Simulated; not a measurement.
# Cs2InAgBr6 (Fm-3m): band gap by G0W0 on r2SCAN, part 2 of 3

Wanted: the gap of Cs2InAgBr6 (Fm-3m) with a many-body correction, and the time that it takes.

r2SCAN, then G0W0 on it, plane waves, PAW. Known limits of the many-body steps: finite bands, screening cutoff and k mesh; no spin-orbit coupling in G0W0; d shells not analysed; screening cutoff under 40 eV in some runs.

So far: The starting structure; Relaxation.

In doubt: one-shot GW on d or f shells is unsure (step 4), so the values of those runs are not to be relied on.

### 3. The r2SCAN band structure

Level of this step: DFT, r2SCAN, plane waves, PAW.

Levels along a band path and on the mesh show where this functional puts the band edges.

File input.yaml:

```yaml
crystal:
  lattice:
    - [0.0, 5.5, 5.5]
    - [5.5, 0.0, 5.5]
    - [5.5, 5.5, 0.0]
  atoms:
    - { symbol: Cs, position: [0.75, 0.75, 0.75] }
    - { symbol: Cs, position: [0.25, 0.25, 0.25] }
    - { symbol: In, position: [0.0, 0.0, 0.0] }
    - { symbol: Ag, position: [0.5, 0.5, 0.5] }
    - { symbol: Br, position: [0.755241594, 0.244758406, 0.244758406] }
    - { symbol: Br, position: [0.244758406, 0.244758406, 0.755241594] }
    - { symbol: Br, position: [0.244758406, 0.755241594, 0.755241594] }
    - { symbol: Br, position: [0.244758406, 0.755241594, 0.244758406] }
    - { symbol: Br, position: [0.755241594, 0.244758406, 0.755241594] }
    - { symbol: Br, position: [0.755241594, 0.755241594, 0.244758406] }
kpoints:
  mp_grid: { grid: [4, 4, 4] }
  band_path:
    path:
      - [[0.0, 0.0, 0.0], [0.5, 0.0, 0.5], [0.625, 0.25, 0.625]]
      - [[0.375, 0.375, 0.75], [0.0, 0.0, 0.0], [0.5, 0.5, 0.5], [0.5, 0.25, 0.75], [0.5, 0.0, 0.5]]
    npoints: 10
hamiltonian:
  xc: r2scan
scf:
  occupations: { method: fermi_dirac, width: 0.02 }
  n_extra_bands: 7
output:
  eigenvalues: true
  forces: true
  stress: true
  write_density: true
  write_potential: true
  elf: true
  volumetric_format: npy
```

The run is started by

```console
$ dft run input.yaml --threads 3 --pin off --max-ram 92160MiB --backend cuda --events-out ev --progress --plain --runs-dir out --devices 1 --max-vram 13GiB
```

Numbers of over 12 decimals in the logs are rounded to 6 here.

The program printed:

```text
[...]
GPUs: using 1 of 1 available (devices: 1).
[...]
GPU FFT provider: cuFFT
GPU libraries: cuBLAS 13.8.2, cuFFT 12.4.0, cuSOLVER 12.3.4
Crystal: 10 atoms, lattice volume = 332.750 Å³
Basis set: ecut = 500 eV, 8393 PW (Γ), exchange–correlation on 240×240×240 points (64 copies of the dense FFT grid, shifted against one another)
Bands: 53, of which v1, the nominal top of the filled ones, is band 46 counted from 1 (45 counted from 0)
Symmetry: 48 space group operations
[...]
k-points: 8 of 64
[...]
GPU buffer pool allocated for 216000 grid points (all kernels)
[...]
SCF iter   1: F=—  HF=-41358.473939 eV  |F-HF|=—  |Δ(HF+E_count)|=         —  Δρ=5.14e-3  dr2=9.67e-2  dr2_τ=2.46e-2  ethr=1.77e-3  ⟨swp⟩=11.1  Hψ=2069  notcnv=0  defer=1
[...]
SCF iter   7: F=-41358.506380 eV  HF=-41358.506380 eV  |F-HF|=1.46e-11  |Δ(HF+E_count)|=   7.05e-8  Δρ=2.13e-6  dr2=3.16e-8  dr2_τ=1.42e-9  ethr=1.09e-10  ⟨swp⟩=18.4  Hψ=4228  notcnv=0
SCF 1 converged in 7 iterations: F = -41358.506380 eV  dr2 = 3.16e-8
[...]
NSCF: frozen V_eff on 62 k-points
SCF converged after 7 iterations
Free energy (F): -41358.506380 eV
[...]
Internal energy: -41358.506380 eV  (E = F + TS)
E sigma→0 (E₀):  -41358.506380 eV
Fermi energy:    4.117036 eV
[...]
--- Forces (eV/Å), atoms counted from 1 ---
  atom   1  Cs    -0.00000000    -0.00000000     0.00000000
  atom   2  Cs    -0.00000000     0.00000000     0.00000000
  atom   3  In     0.00000000    -0.00000000     0.00000000
  atom   4  Ag     0.00000000    -0.00000000     0.00000000
  atom   5  Br    -0.01811311    -0.00000000    -0.00000000
  atom   6  Br    -0.00000000     0.00000000    -0.01811311
  atom   7  Br     0.01811311     0.00000000     0.00000000
  atom   8  Br     0.00000000    -0.01811311    -0.00000000
  atom   9  Br    -0.00000000     0.01811311     0.00000000
  atom  10  Br     0.00000000     0.00000000     0.01811311
  max |Σ_I F_I| component: 1.73e-17 eV/Å
--- Stress (GPa, compression-positive) ---
        0.487196      -0.000000      -0.000000
        0.000000       0.487196      -0.000000
       -0.000000       0.000000       0.487196
  P = ⅓ Tr σ = 0.4872 GPa (4.872 kbar)
--- Band table (eV; the first three rows and the last of 8) ---
  k-point 0: bands = [... 42 lower, 3.0994, 3.0994, 3.7339, 3.7339, 4.4558, 8.8794, 8.9247, 8.9247, ... 3 higher]
  k-point 1: bands = [... 42 lower, 2.8719, 2.9877, 3.4185, 3.4185, 5.2707, 8.4789, 9.4148, 9.6589, ... 3 higher]
  k-point 2: bands = [... 42 lower, 2.8350, 2.8350, 3.1953, 3.1953, 6.2488, 7.6041, 10.1140, 10.2472, ... 3 higher]
  k-point 7: bands = [... 42 lower, 2.8357, 2.8357, 2.8765, 3.2614, 7.0982, 8.6666, 10.3886, 10.3886, ... 3 higher]
```

Wall time 13 s (1 × NVIDIA H100 80GB HBM3 (shared by 6 runs) with 3 threads of AMD EPYC 7R13 (Zen 3), shared host); peak memory 1.7 GiB.

The column dr2 measures how far the density is from self-consistency, as an energy; F and HF (Harris–Foulkes) agree once it is small.

This step gave:

| Item | Value |
| --- | --- |
| pressure | 0.4872 GPa |
| filled bands | 46 |
| gap | 0.7219 eV |
| valence top at | Γ |
| conduction bottom at | Γ |
| least direct gap | 0.7219 eV |

Over mesh and path the gap is 0.722 eV, direct, at k = Γ.

Electronic bands along the path, in eV, zero at the top of the highest nominally filled band:

```
    point  band 43  band 44  band 45  band 46  band 47  band 48  band 49  band 50
        Γ    -0.63    -0.63     0.00     0.00     0.72     5.15     5.19     5.19
  halfway    -0.93    -0.93    -0.64     0.00     1.90     5.56     5.71     5.71
        X    -1.01    -1.01    -0.65    -0.01     3.34     5.93     6.25     6.25
  halfway    -1.01    -1.01    -0.69    -0.09     3.34     5.38     6.43     6.64
        U    -1.02    -0.98    -0.81    -0.28     3.29     4.83     6.79     6.87
jump to K    -1.02    -0.98    -0.81    -0.28     3.29     4.83     6.79     6.87
  halfway    -0.88    -0.77    -0.51    -0.35     1.89     4.85     5.79     5.93
        Γ    -0.63    -0.63     0.00     0.00     0.72     5.15     5.19     5.19
  halfway    -0.86    -0.75    -0.32    -0.32     1.54     4.75     5.68     5.92
        L    -0.90    -0.90    -0.54    -0.54     2.51     3.87     6.38     6.51
  halfway    -0.96    -0.94    -0.73    -0.48     2.94     4.32     6.72     6.77
        W    -0.90    -0.90    -0.86    -0.47     3.36     4.93     6.65     6.65
  halfway    -1.01    -1.00    -0.73    -0.18     3.35     5.24     6.37     6.72
        X    -1.01    -1.01    -0.65    -0.01     3.34     5.93     6.25     6.25
```

ELF in the ac plane of the conventional cell at fractional y = 0.000, with atoms of In and Ag and Br within 0.2 Å of it. It is the smooth field of the valence electrons, not physical close to the nuclei.

Values, 13 rows by 16 columns, each cell a mean:
```
0.13 0.19 0.64 0.61 0.61 0.63 0.17 0.48 0.54 0.22 0.47 0.68 0.54 0.73 0.24 0.15
0.45 0.27 0.21 0.60 0.65 0.24 0.12 0.27 0.29 0.17 0.16 0.58 0.66 0.29 0.20 0.43
0.52 0.77 0.29 0.05 0.05 0.16 0.69 0.70 0.61 0.76 0.28 0.04 0.05 0.17 0.71 0.63
0.43 0.83 0.39 0.02 0.02 0.25 0.79 0.49 0.34 0.83 0.40 0.02 0.02 0.24 0.78 0.56
0.48 0.33 0.10 0.37 0.44 0.16 0.33 0.62 0.64 0.43 0.13 0.38 0.44 0.14 0.26 0.46
0.39 0.16 0.40 0.79 0.74 0.66 0.20 0.18 0.17 0.17 0.54 0.76 0.77 0.56 0.13 0.34
0.68 0.28 0.51 0.48 0.21 0.75 0.27 0.10 0.05 0.21 0.69 0.35 0.32 0.66 0.21 0.61
0.29 0.13 0.34 0.79 0.81 0.58 0.17 0.21 0.22 0.16 0.45 0.79 0.82 0.49 0.11 0.26
0.61 0.46 0.12 0.24 0.30 0.11 0.44 0.71 0.70 0.55 0.14 0.25 0.29 0.09 0.37 0.60
0.31 0.84 0.43 0.02 0.01 0.28 0.82 0.44 0.26 0.84 0.44 0.02 0.01 0.27 0.82 0.49
0.64 0.71 0.21 0.09 0.12 0.12 0.58 0.71 0.68 0.67 0.20 0.09 0.12 0.13 0.62 0.70
0.34 0.19 0.29 0.71 0.76 0.35 0.10 0.21 0.24 0.12 0.22 0.70 0.76 0.41 0.17 0.32
0.09 0.20 0.67 0.50 0.46 0.65 0.19 0.55 0.62 0.26 0.50 0.60 0.38 0.74 0.26 0.13
```
Columns run along a (11.0 Å), rows up along c (11.0 Å), edges of the conventional cell, whose origin can differ from the input's. Atoms in or near the plane, at fractional coordinates: In at (0.00, 0.00), In at (0.50, 0.50), Ag at (0.50, 0.00), Ag at (0.00, 0.50), Br at (0.24, 0.00), Br at (0.74, 0.50), Br at (0.00, 0.24), Br at (0.50, 0.74), Br at (0.76, 0.00), Br at (0.26, 0.50), Br at (0.50, 0.26), Br at (0.00, 0.76).

Electrostatic potential energy in the ac plane of the conventional cell at fractional y = 0.000, with atoms of In and Ag and Br within 0.2 Å of it. With pseudopotentials it is smooth inside the atoms' cores, unlike the true potential.

Ten even steps from '_' (-70 eV) to '@' (10 eV), each cell a mean:
```
====**%%@@##::____--%%@@@@##++====**%%@@@@**..____==%%@@##++==
++**%%@@@@@@##++**%%@@@@@@%%##**##%%@@@@@@%%##++**%%@@@@%%##**
%%@@@@@@@@@@@@@@@@@@@@@@@@@@@@@@@@@@@@@@@@@@@@@@@@@@@@@@@@@@%%
%%%%@@@@@@@@@@@@@@@@@@@@@@@@@@@@@@@@@@@@@@@@@@@@@@@@@@@@@@@@%%
..==%%@@@@@@@@@@@@@@@@@@@@%%++--==##@@@@@@@@@@@@@@@@@@@@@@**::
__..**@@@@@@@@@@@@@@@@@@@@**..____--%%@@@@@@@@@@@@@@@@@@%%--__
__::##@@@@@@@@@@@@@@@@@@@@**..____==%%@@@@@@@@@@@@@@@@@@%%==..
**##@@@@@@@@@@@@@@@@@@@@@@%%**==++##@@@@@@@@@@@@@@@@@@@@@@%%**
@@@@@@@@@@@@@@@@@@@@@@@@@@@@@@%%@@@@@@@@@@@@@@@@@@@@@@@@@@@@@@
%%%%@@@@@@@@@@%%%%@@@@@@@@@@%%##%%%%@@@@@@@@@@%%@@@@@@@@@@@@%%
++**%%@@@@@@**----++%%@@@@##++==++**%%@@@@##--::==%%@@@@%%##**
==++##@@@@##::____..**@@%%**====--==##@@%%--______++@@@@%%++==
==++##@@@@%%--____::##@@%%**======++##@@%%==____..**@@@@%%**==
**##%%@@@@@@%%**++##@@@@@@%%**++**##%%@@@@%%**++##@@@@@@@@%%##
@@@@@@@@@@@@@@@@@@@@@@@@@@@@%%%%%%@@@@@@@@@@@@@@@@@@@@@@@@@@@@
@@@@@@@@@@@@@@@@@@@@@@@@@@@@%%%%%%@@@@@@@@@@@@@@@@@@@@@@@@@@@@
--++%%@@@@@@@@@@@@@@@@@@@@%%==..::**@@@@@@@@@@@@@@@@@@@@@@##==
__..**@@@@@@@@@@@@@@@@@@@@**______--%%@@@@@@@@@@@@@@@@@@%%--__
__..**@@@@@@@@@@@@@@@@@@@@##::__..==%%@@@@@@@@@@@@@@@@@@%%--__
==**%%@@@@@@@@@@@@@@@@@@@@@@##****%%@@@@@@@@@@@@@@@@@@@@@@##++
%%@@@@@@@@@@@@@@@@@@@@@@@@@@@@@@@@@@@@@@@@@@@@@@@@@@@@@@@@@@@@
##%%@@@@@@@@@@%%%%@@@@@@@@@@%%%%%%@@@@@@@@@@@@%%@@@@@@@@@@%%%%
==++##@@@@%%++----**@@@@@@%%**++**##@@@@@@%%==::==##@@@@%%**++
====**%%@@**..____::%%@@@@**++====++%%@@@@++______--%%%%##==--
```
Columns run along a (11.0 Å; values clipped at the 3rd and 97th percentile), rows up along c (11.0 Å), edges of the conventional cell, whose origin can differ from the input's. Atoms in or near the plane, at fractional coordinates: In at (0.00, 0.00), In at (0.50, 0.50), Ag at (0.50, 0.00), Ag at (0.00, 0.50), Br at (0.24, 0.00), Br at (0.74, 0.50), Br at (0.00, 0.24), Br at (0.50, 0.74), Br at (0.76, 0.00), Br at (0.26, 0.50), Br at (0.50, 0.26), Br at (0.00, 0.76).

### 4. G0W0 on the 2×2×2 mesh

G0W0 replaces the xc potential by a self-energy built once from the orbitals of the start. Levels are corrected in the window of bands that the input names, at points of the mesh.

This step: G0W0 on r2SCAN, plane waves, PAW.

input.yaml, the sections that differ from step 3:

```yaml
kpoints:
  mp_grid: { grid: [2, 2, 2] }
scf:
  occupations: { method: fixed }
gw:
  n_empty_bands: 993
  ecut_chi: 120.0
  qp_bands: [v3, c3]
  qp_kpoints: band_edges
  screening: { model: contour_deformation }
# crystal, hamiltonian: as in step 3
# output: removed
```

The program printed:

```text
GPUs: using 1 of 1 available (devices: 1).
[...]
GPU FFT provider: cuFFT
GPU libraries: cuBLAS 13.8.2, cuFFT 12.4.0, cuSOLVER 12.3.4
Crystal: 10 atoms, lattice volume = 332.750 Å³
Basis set: ecut = 500 eV, 8393 PW (Γ), exchange–correlation on 240×240×240 points (64 copies of the dense FFT grid, shifted against one another)
Bands: 56, of which v1, the nominal top of the filled ones, is band 46 counted from 1 (45 counted from 0)
Symmetry: 48 space group operations
[...]
k-points: 3 of 8
[...]
GPU buffer pool allocated for 216000 grid points (all kernels)
[...]
SCF iter   1: F=—  HF=-41358.327679 eV  |F-HF|=—  |Δ(HF+E_count)|=         —  Δρ=5.67e-3  dr2=1.20e-1  dr2_τ=2.58e-2  ethr=1.77e-3  ⟨swp⟩=5.0  Hψ=586  notcnv=0  defer=20
[...]
SCF iter   7: F=-41358.356655 eV  HF=-41358.356655 eV  |F-HF|=3.51e-9  |Δ(HF+E_count)|=   5.36e-8  Δρ=1.59e-6  dr2=1.93e-8  dr2_τ=6.39e-10  ethr=1.09e-10  ⟨swp⟩=16.7  Hψ=930  notcnv=0
SCF 1 converged in 7 iterations: F = -41358.356655 eV  dr2 = 1.93e-8
[...]
the band table was solved once the SCF had ended and its energy, with any forces and stress, was formed, with the checks that follow a solve (720 applications of the Hamiltonian). They found nothing against the state; the energy, forces and stress were not computed again (output.eigenvalues in the input reference)
[...]
G₀W₀ screening: q 1/3
[... further progress lines ...]
[...]
SCF converged after 7 iterations
Free energy (F): -41358.356655 eV
[...]
Internal energy: -41358.356655 eV  (E = F + TS)
E sigma→0 (E₀):  -41358.356655 eV
Fermi energy:    3.746470 eV
[...]
--- Band table (eV) ---
  k-point 0: bands = [... 42 lower, 3.1138, 3.1138, 3.7465, 3.7465, 4.4525, 8.8843, 8.9247, 8.9247, ... 6 higher]
  k-point 1: bands = [... 42 lower, 2.8482, 2.8482, 3.2080, 3.2080, 6.2464, 7.6038, 10.1185, 10.2517, ... 6 higher]
  k-point 2: bands = [... 42 lower, 2.7368, 2.7368, 3.0950, 3.7398, 7.0782, 9.6631, 9.9842, 9.9842, ... 6 higher]
--- G₀W₀: contour deformation, 8 samples at zero and on the imaginary axis and 2 off it, 8 q-points, 993 empty bands' worth ---
  eigenvalues of the whole cell's RPA ε∞ on this k-mesh (on a slab, of 1 + 4πα/V) = 4.7302, 4.7302, 4.7302; static W/v taken at q = 0 is 0.211408
  bands read: the sum over 1039 bands ends inside a degenerate multiplet in 2 slots, whose members it reads at an even weight; the widest, k=1: bands 1039 to 1040 (counted from 1) at 1/2 each
  gw.qp_kpoints: band_edges: 3 of 3 stored k-points solved, in 1 pass; an edge of the gap read off the rows below is read off those points alone
    ik  band        ε_KS         Σx   Σc(E_QP)       V_xc       Z   E_QP_lin       E_QP  E_QP is
     0    44      3.1138   -20.0257     2.5106   -16.6048  0.7579     2.1717     2.2036  root
     0    45      3.7465   -26.4938     2.9524   -22.9735  0.7515     3.1672     3.1786  root
     0    46      3.7465   -26.4938     2.9524   -22.9735  0.7515     3.1672     3.1786  root
     0    47      4.4525   -10.1198    -3.5304   -13.9682  0.7877     4.7729     4.7706  root
     0    48      8.8843    -4.4183    -3.5049    -8.0528  0.8160     9.0143     9.0139  root
     0    49      8.9247    -6.3897    -3.8055   -10.4597  0.7965     9.1913     9.1893  root
     1    44      2.8482   -19.8617     2.4584   -16.5323  0.7560     1.9484     1.9772  root
     1    45      3.2080   -24.6490     3.0201   -20.9230  0.7482     2.4802     2.5021  root
     1    46      3.2080   -24.6490     3.0201   -20.9230  0.7482     2.4802     2.5021  root
     1    47      6.2464   -11.2223    -3.6056   -15.2631  0.7784     6.6870     6.6815  root
     1    48      7.6038    -8.5003    -4.1262   -12.9581  0.7804     7.9389     7.9355  root
     1    49     10.1185    -4.7545    -3.6308    -8.6259  0.8105    10.3606    10.3591  root
     2    44      2.7368   -23.5874     3.2266   -19.4891  0.7452     1.8345     1.8650  root
     2    45      3.0950   -19.9653     2.5049   -16.5500  0.7579     2.1524     2.1846  root
     2    46      3.7398   -26.4786     2.9411   -22.9743  0.7517     3.1655     3.1766  root
     2    47      7.0782   -13.7846    -3.3926   -17.6901  0.7675     7.5737     7.5909  root
     2    48      9.6631   -10.0615    -4.7081   -15.2429  0.7325    10.1271    10.1365  root
     2    49      9.9842    -7.3327    -4.1498   -11.7824  0.7800    10.2857    10.2840  root
```

The job ended after 32 s (1 × NVIDIA H100 80GB HBM3 (shared by 6 runs) with 3 threads; peak memory 3 GiB).

This step gave:

- bands summed: 1039
- RPA ε∞ on this mesh (eigenvalues): 4.730, 4.730, 4.730
- plane waves in the screening matrix: 965
- q-points in the mesh: 8
- G0W0 gap over the corrected points: 1.592 eV
- k of the valence top: 0, 0, 0
- k of the conduction bottom: 0, 0, 0
- starting gap on the mesh: 0.7060 eV
- Z at the valence top: 0.7515
- Z at the conduction bottom: 0.7877
- least direct G0W0 gap over the corrected points: 1.592 eV

Over all 3 irreducible mesh points the G0W0 gap is 1.592 eV, direct, at k = Γ. The r2SCAN gap of this run on the mesh is 0.706 eV. The two states that bound the G0W0 gap lie that far apart at the start, so the correction of the gap is 1.592 − 0.706 = +0.886 eV. The start of this run differs from the step before in mesh (4×4×4 and 2×2×2).

Labels follow the order of the start: v1 is the top filled band, c1 the lowest empty one; levels that stay degenerate share a row, the window can cut a multiplet, doubted levels are not marked in this list, bands outside the window were not corrected, and the list may be a part of the corrected levels. Levels before and after the correction, in eV, zero at the valence-band top of each column:

```
           conduction bottom  valence top
Kohn-Sham               0.71         0.00
     G0W0               1.59         0.00
```

```
             level  occupation  energy (eV)
Kohn-Sham     Γ v3           2       -0.633
Kohn-Sham  Γ v2-v1           2        0.000
Kohn-Sham     Γ c1           0        0.706
Kohn-Sham     Γ c2           0        5.138
Kohn-Sham     Γ c3           0        5.178
     G0W0     Γ v3           2       -0.975
     G0W0  Γ v2-v1           2        0.000
     G0W0     Γ c1           0        1.592
     G0W0     Γ c2           0        5.835
     G0W0     Γ c3           0        6.011
```

The parts of the quasiparticle energy for the two states that bound the G0W0 gap, in eV on the run's own scale (QP = start + Σx + Σc − Vxc, with Σc at the quasiparticle energy):

```
             edge  k  band  start       Σx      Σc      Vxc      Z     QP
      valence top  Γ    45  3.747  −26.494   2.952  −22.974  0.751  3.179
conduction bottom  Γ    47  4.452  −10.120  −3.530  −13.968  0.788  4.771
```

(Continued in part 3 of 3.)

[Paths, hosts, dates, memory and timing lines, banners, echoed tables and standing remarks are left out of the program output.]

[Logs are printed without paths, hosts, clocks, repeated set-up lines and the standing remarks that a program may print on its own settings, such as how far it seeks lower states.]

[Runs of the session that timed out or met a known fault of the program may be left out.]

[Cells called generated may have been cut or substituted from an entry of the Crystallography Open Database or the Materials Project.]

[Hosts, paths, dates, database ids (printed as entryN), source tags and the programs' standing remarks are cut or masked in the printed files.]

[Where an RPA ε∞ is given, it is that of the G0W0 mesh and is not shown converged in it. Names of k-points follow the symmetry that the program found, which can be lower than the space group named. Band edges on a path are those of the sampled points; other points can move an edge, and change direct to indirect where valleys lie close.]

[Hybrid gaps are those of their k-mesh and are not shown converged in it.]
